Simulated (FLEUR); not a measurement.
# CeTe: parallel and opposed starts, part 3 of 3

Does CeTe prefer parallel or opposed moments?

FLEUR MaX-R8.1; PBE with U = 6 eV on Ce f; all-electron FLAPW, Dirac cores, scalar-relativistic bands.

So far, largest spin moment in the muffin-tin sphere (μB): step 2 (start 1: ferro +) 1.02; step 3 (start 2: antiferro q=(0,1/2,1/2) +-) 1.04; step 4 (start 3: antiferro q=(0,0,1/2) +-) 1.05.

### Step 5. A faulty input

An input with a fault is tried, to see how the program answers.

Contents of inp.xml:

```
<?xml version="1.0" encoding="UTF-8" standalone="no"?>
<fleurInput fleurInputVersion="0.39">
   <comment>
      CeTe
   </comment>
   <calculationSetup>
      <cutoffs Kmax="3.6" Gmax="10.8" GmaxXC="10.8" numbands="0"/>
      <scfLoop itmax="50" minDistance="0.0001" maxIterBroyd="15" imix="Anderson" alpha="0.05" precondParam="0.0" spinf="2.0" sdNocoIR="T"/>
      <coreElectrons ctail="T" frcor="F" kcrel="0" coretail_lmax="0"/>
      <xcFunctional name="pbe" relativisticCorrections="F"/>
      <magnetism jspins="2"/>
      <soc l_soc="F" theta="0.0" phi="0.0" spav="F"/>
      <expertModes spex="0" secvar="F"/>
      <geometryOptimization l_f="F" forcealpha="1.0" forcemix="BFGS" epsdisp="0.00001" epsforce="0.00001"/>
      <ldaU l_linMix="F" mixParam="0.05" spinf="1.0"/>
   </calculationSetup>
   <cell>
      <bzIntegration valenceElectrons="28.0" mode="hist" fermiSmearingEnergy="0.00110248">
         <kPointListSelection listName="default-1"/>
         <xi:include xmlns:xi="http://www.w3.org/2001/XInclude" href="kpts.xml"> </xi:include>
      </bzIntegration>
      <xi:include xmlns:xi="http://www.w3.org/2001/XInclude" href="sym.xml"> </xi:include>
      <bulkLattice scale="1.0">
         <bravaisMatrix>
            <row-1>    0.0000000000000000     5.9961009933557996     5.9961009933557996</row-1>
            <row-2>    5.9961009933557996     0.0000000000000000     5.9961009933557996</row-2>
            <row-3>    5.9961009933557996     5.9961009933557996     0.0000000000000000</row-3>
         </bravaisMatrix>
      </bulkLattice>
   </cell>
   <atomSpecies>
      <species name="Cerium (Ce1.000" element="Ce" atomicNumber="58">
         <mtSphere radius="2.8" gridPoints="925" logIncrement="0.014"/>
         <atomicCutoffs lmax="10" lnonsphr="8"/>
         <electronConfig flipSpins="F">
            <coreConfig>(1s1/2) (2s1/2) (2p1/2) (2p3/2) (3s1/2) (3p1/2) (3p3/2) (4s1/2) (3d3/2) (3d5/2) (4p1/2) (4p3/2) (4d3/2) (4d5/2)</coreConfig>
            <valenceConfig>(5s1/2) (5p1/2) (5p3/2) (6s1/2) (5d3/2) (5d5/2) (4f5/2) (4f7/2)</valenceConfig>
            <stateOccupation state="(5d3/2)" spinUp="0.2" spinDown="0.2"/>
            <stateOccupation state="(5d5/2)" spinUp="0.3" spinDown="0.3"/>
            <stateOccupation state="(4f5/2)" spinUp="0.4285714285714" spinDown="0.0"/>
            <stateOccupation state="(4f7/2)" spinUp="0.5714285714286" spinDown="0.0"/>
         </electronConfig>
         <energyParameters s="6" p="6" d="5" f="4"/>
         <ldaU l="3" U="6.0" J="0.0" l_amf="F"/>
         <lo type="SCLO" l="0" n="5" eDeriv="0"/>
         <lo type="SCLO" l="1" n="5" eDeriv="0"/>
      </species>
      <species name="Tellurium (Te)" element="Te" atomicNumber="52">
         <mtSphere radius="2.8" gridPoints="925" logIncrement="0.014"/>
         <atomicCutoffs lmax="10" lnonsphr="8"/>
         <electronConfig flipSpins="F">
            <coreConfig>(1s1/2) (2s1/2) (2p1/2) (2p3/2) (3s1/2) (3p1/2) (3p3/2) (4s1/2) (3d3/2) (3d5/2) (4p1/2) (4p3/2)</coreConfig>
            <valenceConfig>(5s1/2) (4d3/2) (4d5/2) (5p1/2) (5p3/2)</valenceConfig>
            <stateOccupation state="(5p1/2)" spinUp="0.666667" spinDown="0.666667"/>
            <stateOccupation state="(5p3/2)" spinUp="1.333333" spinDown="1.333333"/>
         </electronConfig>
         <energyParameters s="5" p="5" d="5" f="4"/>
         <lo type="SCLO" l="2" n="4" eDeriv="0"/>
      </species>
   </atomSpecies>
   <atomGroups>
      <atomGroup species="Cerium (Ce1.000">
         <relPos label="                   1">.0000000000 .0000000000 .0000000000</relPos>
         <force calculate="T" relaxXYZ="TTT"/>
      </atomGroup>
      <atomGroup species="Tellurium (Te)">
         <relPos label="                   2">1.000/2.000 1.000/2.000 1.000/2.000</relPos>
         <force calculate="T" relaxXYZ="TTT"/>
      </atomGroup>
   </atomGroups>
   <output dos="F" band="F" slice="F">
      <bandDOS minEnergy="-.5*Htr" maxEnergy="0.5*Htr" sigma="0.015" storeEVData="T"/>
      <plotting iplot="0" polar="F">
         <plot TwoD="T" vec1="  1.0  0.0  0.0" vec2="  0.0  1.0  0.0" vec3="  0.0  0.0  1.0" zero="  0.0  0.0  0.0" file="plot"/>
      </plotting>
      <moessbauerParams electricFieldGradient="F" isomerShift="F" coreHyperfine="F" valenceHyperfine="F"/>
   </output>
</fleurInput>
```

Contents of crystal.txt:

```
CeTe
&input film=F cartesian=F /
0.00000000000  3.17300000000  3.17300000000
3.17300000000  0.00000000000  3.17300000000
3.17300000000  3.17300000000  0.00000000000
1.8897261246
1.0 1.0 1.0

2
58 0.00000000000  0.00000000000  0.00000000000 : 1.000
52 0.50000000000  0.50000000000  0.50000000000

&kpt div1=1 div2=1 div3=1 gamma=T /
```

Launch:

```sh
> OMP_NUM_THREADS=1 inpgen -f crystal.txt > inpgen.log  # inp.xml is then edited as shown
> OMP_NUM_THREADS=4 fleur_MPI > fleur.log
```

What it wrote:

```text
[banner, memory and clock lines left out]
Welcome to FLEUR        (www.flapw.de)
      MaX-Release 8.1          (www.max-centre.eu)

 ========== k-point set info ==========
 Selected k-point list: default-1
 k-point list type: mesh
 1 x 1 x 1
 Number of k points: 1

 [... set-up left out ...]
 Iteration:     1   Distance:      17.20368468 me/bohr^3
 Iteration:     2   Distance:      16.23161940 me/bohr^3
 Iteration:     3   Distance:      10.03488778 me/bohr^3
 Iteration:     4   Distance:      19.02874645 me/bohr^3
 Iteration:     5   Distance:      19.56423635 me/bohr^3
 Iteration:     6   Distance:      11.10799307 me/bohr^3
 Iteration:     7   Distance:       4.99225087 me/bohr^3
 Iteration:     8   Distance:       4.43153745 me/bohr^3
 Iteration:     9   Distance:       1.19453847 me/bohr^3
 Iteration:    10   Distance:       0.92677220 me/bohr^3
 Iteration:    11   Distance:       0.20764877 me/bohr^3
 Iteration:    12   Distance:       0.18187149 me/bohr^3
 Iteration:    13   Distance:       0.18744995 me/bohr^3
 Iteration:    14   Distance:       0.12480825 me/bohr^3
[... lines left out ...]
 Invalid elements in DFT+U matrix after mixing:
 Reset of history
[... lines left out ...]
 Iteration:    20   Distance:       0.01467368 me/bohr^3
 Iteration:    21   Distance:       0.00384291 me/bohr^3
 Iteration:    22   Distance:       0.00218643 me/bohr^3
 Iteration:    23   Distance:       0.00064284 me/bohr^3
 Iteration:    24   Distance:       0.00082432 me/bohr^3
 Invalid elements in DFT+U matrix after mixing:
 Reset of history
 Iteration:    25   Distance:       0.00014033 me/bohr^3
 Iteration:    26   Distance:       0.00005743 me/bohr^3

 ********************************************************************
 Run finished successfully
 Stop message:
   all done
 ********************************************************************

--- out.xml (last complete iteration) ---
<iteration numberForCurrentRun="   26" overallNumber="   26">
         [... left out ...]
         <bandgap value="0.0000000000" units="eV"/>
         <sumValenceSingleParticleEnergies value="-10.6997140624" units="Htr"/>
         <FermiEnergy value="0.3411271484" units="Htr"/>
         [... left out ...]
         <magneticMomentsInMTSpheres units="muBohr">
            <globalMagMoment atomType="1" vec="0.00000   0.00000   1.47020"/>
            <globalMagMoment atomType="2" vec="0.00000   0.00000  -0.02198"/>
         </magneticMomentsInMTSpheres>
         [... left out ...]
         <totalEnergy value="   -15661.9999394807" units="Htr">
            <sumOfEigenvalues value="    -9586.3440592493">
               <coreElectrons value="-9575.6443451869"/>
               <valenceElectrons value="-10.6997140624"/>
            </sumOfEigenvalues>
         [... left out ...]
            <freeEnergy value="-15662.0020447132"/>
            <extrapolationTo0K value="-15662.0009920970"/>
         </totalEnergy>
         [... left out ...]
         <ldaUDensityMatrixConvergence>
            <distance spin="1" distance="0.000004"/>
            <distance spin="2" distance="0.000002"/>
         </ldaUDensityMatrixConvergence>
         <densityConvergence units="me/bohr^3">
            <chargeDensity spin="1" distance="0.0000417975"/>
            <chargeDensity spin="2" distance="0.0000212525"/>
            <overallChargeDensity distance="0.0000574289"/>
            <spinDensity distance="0.0000331560"/>
         </densityConvergence>
      </iteration>
```

The job ended after 12 s (1 MPI rank of Intel Xeon Platinum 8488C (Sapphire Rapids), shared host; peak memory 0.17 GiB).

The run converged, but its input is faulty, so its numbers are not to be trusted.

The fault in the input: one k-point for a small cell.

Side by side:

```
           quantity    this run   first run  difference
largest moment (μB)      1.4702      1.0211       0.449
 magnetization (μB)           2      1.0496       0.950
   free energy (eV)  -426184.79  -426194.58        9.79
```

One result that differs is the magnetization, 2 μB against 1.05 μB.

A single point can't sample the zone of a small cell; the mesh must follow the cell's size.

### Step 6. The states side by side

Free energies are divided by the number of seeded atoms, so that cells of unlike size compare. Wavevectors q in the names are fractions of the primitive cell's reciprocal vectors.

Orders:

```
                     start        final state  typed order kept  energy over the lowest (meV a seeded atom)  largest sphere moment (μB)  net moment (μB a primitive cell)  mesh matched  CPU time (s)
                   ferro +      ferromagnetic               yes                                       2.892                       1.021                              1.05           yes         48.87
antiferro q=(0,1/2,1/2) +-  antiferromagnetic               yes                                       1.078                       1.037                                 0           yes         282.6
  antiferro q=(0,0,1/2) +-  antiferromagnetic               yes                                           0                       1.052                                 0           yes         427.5
```

### Step 7. Spin–orbit coupling, moments along [001]

Spin–orbit coupling ties the spins to the lattice and lets orbital moments form.

A new self-consistent run of the start antiferro q=(0,0,1/2) +-, with the moments along z. Here n_mmp_mat seeds f states of whole m by Hund's three rules.

Contents of inp.xml:

```
<?xml version="1.0" encoding="UTF-8" standalone="no"?>
<fleurInput fleurInputVersion="0.39">
   <comment>
      CeTe
   </comment>
   <calculationSetup>
      <cutoffs Kmax="3.6" Gmax="10.8" GmaxXC="10.8" numbands="136"/>
      <scfLoop itmax="130" minDistance="0.0001" maxIterBroyd="15" imix="Anderson" alpha="0.05" precondParam="0.0" spinf="2.0" sdNocoIR="T"/>
      <coreElectrons ctail="T" frcor="F" kcrel="0" coretail_lmax="0"/>
      <xcFunctional name="pbe" relativisticCorrections="F"/>
      <magnetism jspins="2"/>
      <soc l_soc="T" theta="0.0" phi="0.0" spav="F"/>
      <expertModes spex="0" secvar="F"/>
      <geometryOptimization l_f="F" forcealpha="1.0" forcemix="BFGS" epsdisp="0.00001" epsforce="0.00001"/>
      <ldaU l_linMix="F" mixParam="0.05" spinf="1.0"/>
   </calculationSetup>
   <cell>
      <bzIntegration valenceElectrons="56.0" mode="hist" fermiSmearingEnergy="0.00110248">
         <kPointListSelection listName="default-1"/>
         <xi:include xmlns:xi="http://www.w3.org/2001/XInclude" href="kpts.xml"> </xi:include>
      </bzIntegration>
      <xi:include xmlns:xi="http://www.w3.org/2001/XInclude" href="sym.xml"> </xi:include>
      <bulkLattice scale="1.0">
         <bravaisMatrix>
            <row-1>    0.0000000000000000     5.9961009933557996     5.9961009933557996</row-1>
            <row-2>    5.9961009933557996     0.0000000000000000     5.9961009933557996</row-2>
            <row-3>   11.9922019867115992    11.9922019867115992     0.0000000000000000</row-3>
         </bravaisMatrix>
      </bulkLattice>
   </cell>
   <atomSpecies>
      <species name="Cerium (Ce1.000" element="Ce" atomicNumber="58">
         <mtSphere radius="2.8" gridPoints="925" logIncrement="0.014"/>
         <atomicCutoffs lmax="10" lnonsphr="8"/>
         <electronConfig flipSpins="F">
            <coreConfig>(1s1/2) (2s1/2) (2p1/2) (2p3/2) (3s1/2) (3p1/2) (3p3/2) (4s1/2) (3d3/2) (3d5/2) (4p1/2) (4p3/2) (4d3/2) (4d5/2)</coreConfig>
            <valenceConfig>(5s1/2) (5p1/2) (5p3/2) (6s1/2) (5d3/2) (5d5/2) (4f5/2) (4f7/2)</valenceConfig>
            <stateOccupation state="(5d3/2)" spinUp="0.2" spinDown="0.2"/>
            <stateOccupation state="(5d5/2)" spinUp="0.3" spinDown="0.3"/>
            <stateOccupation state="(4f5/2)" spinUp="0.4285714285714" spinDown="0.0"/>
            <stateOccupation state="(4f7/2)" spinUp="0.5714285714286" spinDown="0.0"/>
         </electronConfig>
         <energyParameters s="6" p="6" d="5" f="4"/>
         <ldaU l="3" U="6.0" J="0.0" l_amf="F"/>
         <lo type="SCLO" l="0" n="5" eDeriv="0"/>
         <lo type="SCLO" l="1" n="5" eDeriv="0"/>
      </species>
      <species name="Cerium (Ce-1.000" element="Ce" atomicNumber="58">
         <mtSphere radius="2.8" gridPoints="925" logIncrement="0.014"/>
         <atomicCutoffs lmax="10" lnonsphr="8"/>
         <electronConfig flipSpins="F">
            <coreConfig>(1s1/2) (2s1/2) (2p1/2) (2p3/2) (3s1/2) (3p1/2) (3p3/2) (4s1/2) (3d3/2) (3d5/2) (4p1/2) (4p3/2) (4d3/2) (4d5/2)</coreConfig>
            <valenceConfig>(5s1/2) (5p1/2) (5p3/2) (6s1/2) (5d3/2) (5d5/2) (4f5/2) (4f7/2)</valenceConfig>
            <stateOccupation state="(5d3/2)" spinUp="0.2" spinDown="0.2"/>
            <stateOccupation state="(5d5/2)" spinUp="0.3" spinDown="0.3"/>
            <stateOccupation state="(4f5/2)" spinUp="0.0" spinDown="0.4285714285714"/>
            <stateOccupation state="(4f7/2)" spinUp="0.0" spinDown="0.5714285714286"/>
         </electronConfig>
         <energyParameters s="6" p="6" d="5" f="4"/>
         <ldaU l="3" U="6.0" J="0.0" l_amf="F"/>
         <lo type="SCLO" l="0" n="5" eDeriv="0"/>
         <lo type="SCLO" l="1" n="5" eDeriv="0"/>
      </species>
      <species name="Tellurium (Te)" element="Te" atomicNumber="52">
         <mtSphere radius="2.8" gridPoints="925" logIncrement="0.014"/>
         <atomicCutoffs lmax="10" lnonsphr="8"/>
         <electronConfig flipSpins="F">
            <coreConfig>(1s1/2) (2s1/2) (2p1/2) (2p3/2) (3s1/2) (3p1/2) (3p3/2) (4s1/2) (3d3/2) (3d5/2) (4p1/2) (4p3/2)</coreConfig>
            <valenceConfig>(5s1/2) (4d3/2) (4d5/2) (5p1/2) (5p3/2)</valenceConfig>
            <stateOccupation state="(5p1/2)" spinUp="0.666667" spinDown="0.666667"/>
            <stateOccupation state="(5p3/2)" spinUp="1.333333" spinDown="1.333333"/>
         </electronConfig>
         <energyParameters s="5" p="5" d="5" f="4"/>
         <lo type="SCLO" l="2" n="4" eDeriv="0"/>
      </species>
   </atomSpecies>
   <atomGroups>
      <atomGroup species="Cerium (Ce1.000">
         <relPos label="                   1">.0000000000 .0000000000 .0000000000</relPos>
         <force calculate="T" relaxXYZ="TTT"/>
      </atomGroup>
      <atomGroup species="Cerium (Ce-1.000">
         <relPos label="                   2">.0000000000 .0000000000 1.000/2.000</relPos>
         <force calculate="T" relaxXYZ="TTT"/>
      </atomGroup>
      <atomGroup species="Tellurium (Te)">
         <relPos label="                   3">1.000/2.000 1.000/2.000 1.000/4.000</relPos>
         <relPos label="                   4">1.000/2.000 1.000/2.000 -1.000/4.000</relPos>
         <force calculate="T" relaxXYZ="TTT"/>
      </atomGroup>
   </atomGroups>
   <output dos="F" band="F" slice="F">
      <bandDOS minEnergy="-.5*Htr" maxEnergy="0.5*Htr" sigma="0.015" storeEVData="T"/>
      <plotting iplot="0" polar="F">
         <plot TwoD="T" vec1="  1.0  0.0  0.0" vec2="  0.0  1.0  0.0" vec3="  0.0  0.0  1.0" zero="  0.0  0.0  0.0" file="plot"/>
      </plotting>
      <moessbauerParams electricFieldGradient="F" isomerShift="F" coreHyperfine="F" valenceHyperfine="F"/>
   </output>
</fleurInput>
```

Contents of crystal.txt:

```
CeTe
&input film=F cartesian=F /
0.00000000000  3.17300000000  3.17300000000
3.17300000000  0.00000000000  3.17300000000
6.34600000000  6.34600000000  0.00000000000
1.8897261246
1.0 1.0 1.0

4
58 0.00000000000  0.00000000000  0.00000000000 : 1.000
58 0.00000000000  0.00000000000  0.50000000000 : -1.000
52 0.50000000000  0.50000000000  0.25000000000
52 0.50000000000  0.50000000000  0.75000000000

&soc 0.0000000 0.0000000 /
&kpt div1=6 div2=6 div3=3 gamma=T /
```

Launch:

```sh
> OMP_NUM_THREADS=1 inpgen -f crystal.txt > inpgen.log  # inp.xml is then edited as shown
> OMP_NUM_THREADS=1 mpirun -n 4 fleur_MPI > fleur.log
```

What it wrote:

```text
[banner, memory and clock lines left out]
Welcome to FLEUR        (www.flapw.de)
      MaX-Release 8.1          (www.max-centre.eu)

 ========== k-point set info ==========
 Selected k-point list: default-1
 k-point list type: mesh
 6 x 6 x 3
 Number of k points: 56

 [... set-up left out ...]
 Iteration:     1   Distance:      11.89596691 me/bohr^3
 Iteration:     2   Distance:      11.28210197 me/bohr^3
 Iteration:     3   Distance:       1.50757435 me/bohr^3
 Iteration:     4   Distance:       1.35637835 me/bohr^3
 Iteration:     5   Distance:       0.58292255 me/bohr^3
 Iteration:     6   Distance:       0.10409904 me/bohr^3
 Iteration:     7   Distance:       0.10471079 me/bohr^3
 Iteration:     8   Distance:       0.04056919 me/bohr^3
[... lines left out ...]
[... 52 iterations left out ...]
[... lines left out ...]
 Iteration:    67   Distance:       0.00016168 me/bohr^3
 Iteration:    68   Distance:       0.00017292 me/bohr^3
 Iteration:    69   Distance:       0.00014353 me/bohr^3
 Iteration:    70   Distance:       0.00015235 me/bohr^3
 Iteration:    71   Distance:       0.00017442 me/bohr^3
 Iteration:    72   Distance:       0.00017137 me/bohr^3

--- out.xml (last complete iteration) ---
<iteration numberForCurrentRun="   72" overallNumber="   72">
         [... left out ...]
         <bandgap value="0.0000006343" units="eV"/>
         <sumValenceSingleParticleEnergies value="-24.5913969485" units="Htr"/>
         <FermiEnergy value="0.3585253989" units="Htr"/>
         [... left out ...]
         <magneticMomentsInMTSpheres units="muBohr">
            <globalMagMoment atomType="1" vec="0.00000   0.00000   1.02326"/>
            <globalMagMoment atomType="2" vec="0.00000   0.00000  -1.02326"/>
            <globalMagMoment atomType="3" vec="0.00000   0.00000   0.00000"/>
         </magneticMomentsInMTSpheres>
         <orbitalMomentsInMTSpheres units="muBohr">
            <globalMagMoment atomType="1" vec="-0.00835  -0.00835  -2.89362"/>
            <globalMagMoment atomType="2" vec="0.00835   0.00835   2.89363"/>
            <globalMagMoment atomType="3" vec="0.00000   0.00000   0.00000"/>
         </orbitalMomentsInMTSpheres>
         [... left out ...]
         <totalEnergy value="   -31324.7119697382" units="Htr">
            <sumOfEigenvalues value="   -19186.6235580875">
               <coreElectrons value="-19162.0321611390"/>
               <valenceElectrons value="-24.5913969485"/>
            </sumOfEigenvalues>
         [... left out ...]
            <freeEnergy value="-31324.7121507054"/>
            <extrapolationTo0K value="-31324.7120602218"/>
         </totalEnergy>
         [... left out ...]
         <ldaUDensityMatrixConvergence>
            <distance spin="1" distance="0.000024"/>
            <distance spin="2" distance="0.000025"/>
         </ldaUDensityMatrixConvergence>
         <densityConvergence units="me/bohr^3">
            <chargeDensity spin="1" distance="0.0001152659"/>
            <chargeDensity spin="2" distance="0.0001141187"/>
            <overallChargeDensity distance="0.0001524856"/>
            <spinDensity distance="0.0001713673"/>
         </densityConvergence>
      </iteration>
```

It took 23 min on 4 MPI ranks; peak memory 1.1 GiB.

The run was cut off at its time limit.

After 72 cycles the density distance stands at 1.7e-4 me/bohr³, above the threshold of 0.0001.

### Step 8. What came out

```yaml
lowest_state_found: antiferromagnetic (typed antiferro q=(0,0,1/2) +-)
largest_site_spin_moment: 1.05 μB
next_finished_state: antiferromagnetic, 1.08 meV a seeded atom higher
```

What this shows: The lowest state found is antiferromagnetic, reached from the start antiferro q=(0,0,1/2) +-, with moments up to 1.05 μB. The two lowest states lie so close that the mesh, the functional or spin–orbit coupling could swap them. The self-consistent run with spin–orbit coupling gave no result. Only 3 starts were tried; other patterns of signs, canted and longer-period orders were not. Open f shells have many stationary orbital fillings, so the state need not be the lowest, and spin-only moments miss the orbital part.

[Logs and program files are shortened in this print: banners, set-up blocks, solver, clock and traceback lines can be left out without a mark of their own.]

[Logs are printed without paths, hosts, clocks, repeated set-up lines and the standing remarks that a program may print on its own settings, such as how far it seeks lower states.]

[Hosts, paths, dates, database ids (printed as entryN), source tags and the programs' standing remarks are cut or masked in the printed files.]

[Where a cell is said to come from a database of computed structures, the database is the Materials Project.]
